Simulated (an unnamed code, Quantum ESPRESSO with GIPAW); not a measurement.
# Working through the 19F shielding tensor of K2NaScF6

A GIPAW calculation (PBEsol, plane-wave PAW, Quantum ESPRESSO with GIPAW in a patched development version; no macroscopic shape term) gives this shielding tensor, in ppm and Cartesian axes, for one F site of K2NaScF6 (atom 5; bound to ScNaK4; site symmetry 4mm):

```
    112.92        0.00        0.00
      0.00      112.92        0.00
      0.00        0.00      341.89
```

The cell is the Fm-3m form of a database entry, atoms relaxed, static and at 0 K.

Shifts follow from reference lines fitted to measured solids with this functional and these files. 19F bound to cations with low empty d or f shells (Ca, Sc, Ti, La and kin; for O also their heavier kin), which semilocal functionals deshield too much: δ = (44.2 − σ) / 1.409, zero at CFCl3, fitted to 5 measured values, from CaF2, LaF3 and ScF3, with a scatter of 5.3 ppm r.m.s., on σ without the shape term. Kinds of site that fitted badly were split off after the misses were seen, so the scatter is that of the points kept.

**Task.** Find the isotropic shielding, the principal values, span and skew, and the reduced anisotropy and asymmetry, and turn them into shifts.

1. The isotropic value is a third of the trace: (112.92 + 112.92 + 341.89) / 3 = 189.2 ppm.

2. Line positions depend to first order on the symmetric part alone, (σ + σᵀ)/2, which here differs from the tensor by rounding at most. Less the isotropic value it is

```
    -76.32        0.00        0.00
      0.00      -76.32        0.00
      0.00        0.00      152.65
```

3. For this traceless matrix D, let p = tr(D²)/6 = 5825 and q = det(D)/2 = 444603. With φ = arccos(q / p^(3/2)) / 3 = 0.00°, the eigenvalues are 2√p cos(φ + 120°·m): 152.6, -76.3 and -76.3. So σ11 = 112.9, σ22 = 112.9 and σ33 = 341.9 ppm.

4. Span Ω = σ33 − σ11 = 229.0 ppm. Skew κ = 3(σ_iso − σ22)/Ω = 1.00.

5. In the Haeberlen order, zz is the value farthest from σ_iso (341.9), yy the nearest (112.9). The reduced anisotropy is σ_zz − σ_iso = 152.6 ppm and η = (σ_yy − σ_xx)/(σ_zz − σ_iso) = 0.00. η = 0 and κ = ±1 follow from the axis through the site.

6. On the shift scale δ = (44.2 − σ) / 1.409: δ_iso = -102.9 ppm, δ11 = -48.7, δ22 = -48.7, δ33 = -211.2 ppm. From the shielding alone, a static powder pattern of a rigid site has its edges at δ11 and δ33 and its peak at δ22; dipolar couplings among these abundant spins would blur it. The line's scatter, 5.3 ppm, is the least error to expect on δ_iso. The slope was fitted to isotropic values, so its use on principal values is an assumption.

Measured cost of this study's runs, whether or not they are used above (PBEsol, K2NaScF6, 10 atoms, k-mesh 3×3×3, cutoff 75 Ry), all on 4 MPI ranks of Arm Neoverse V1, shared host:

| program | run | wall time |
| --- | --- | --- |
| Quantum ESPRESSO | SCF | 59 s |
| Quantum ESPRESSO's gipaw.x | NMR shieldings | 4.8 min |

Each time is that of one step. Some steps read the files of earlier runs, which need not all be listed here.

[Banner, clock, file and message-heading lines were taken out of the pw.x and gipaw.x logs.]

[Logs are printed without paths, hosts, clocks, repeated set-up lines and the standing remarks that a program may print on its own settings, such as how far it seeks lower states.]

[Hosts, paths, dates, database ids (printed as entryN), source tags and the programs' standing remarks are cut or masked in the printed files.]

[This study's Quantum ESPRESSO runs used a patched development version (8.0dev).]
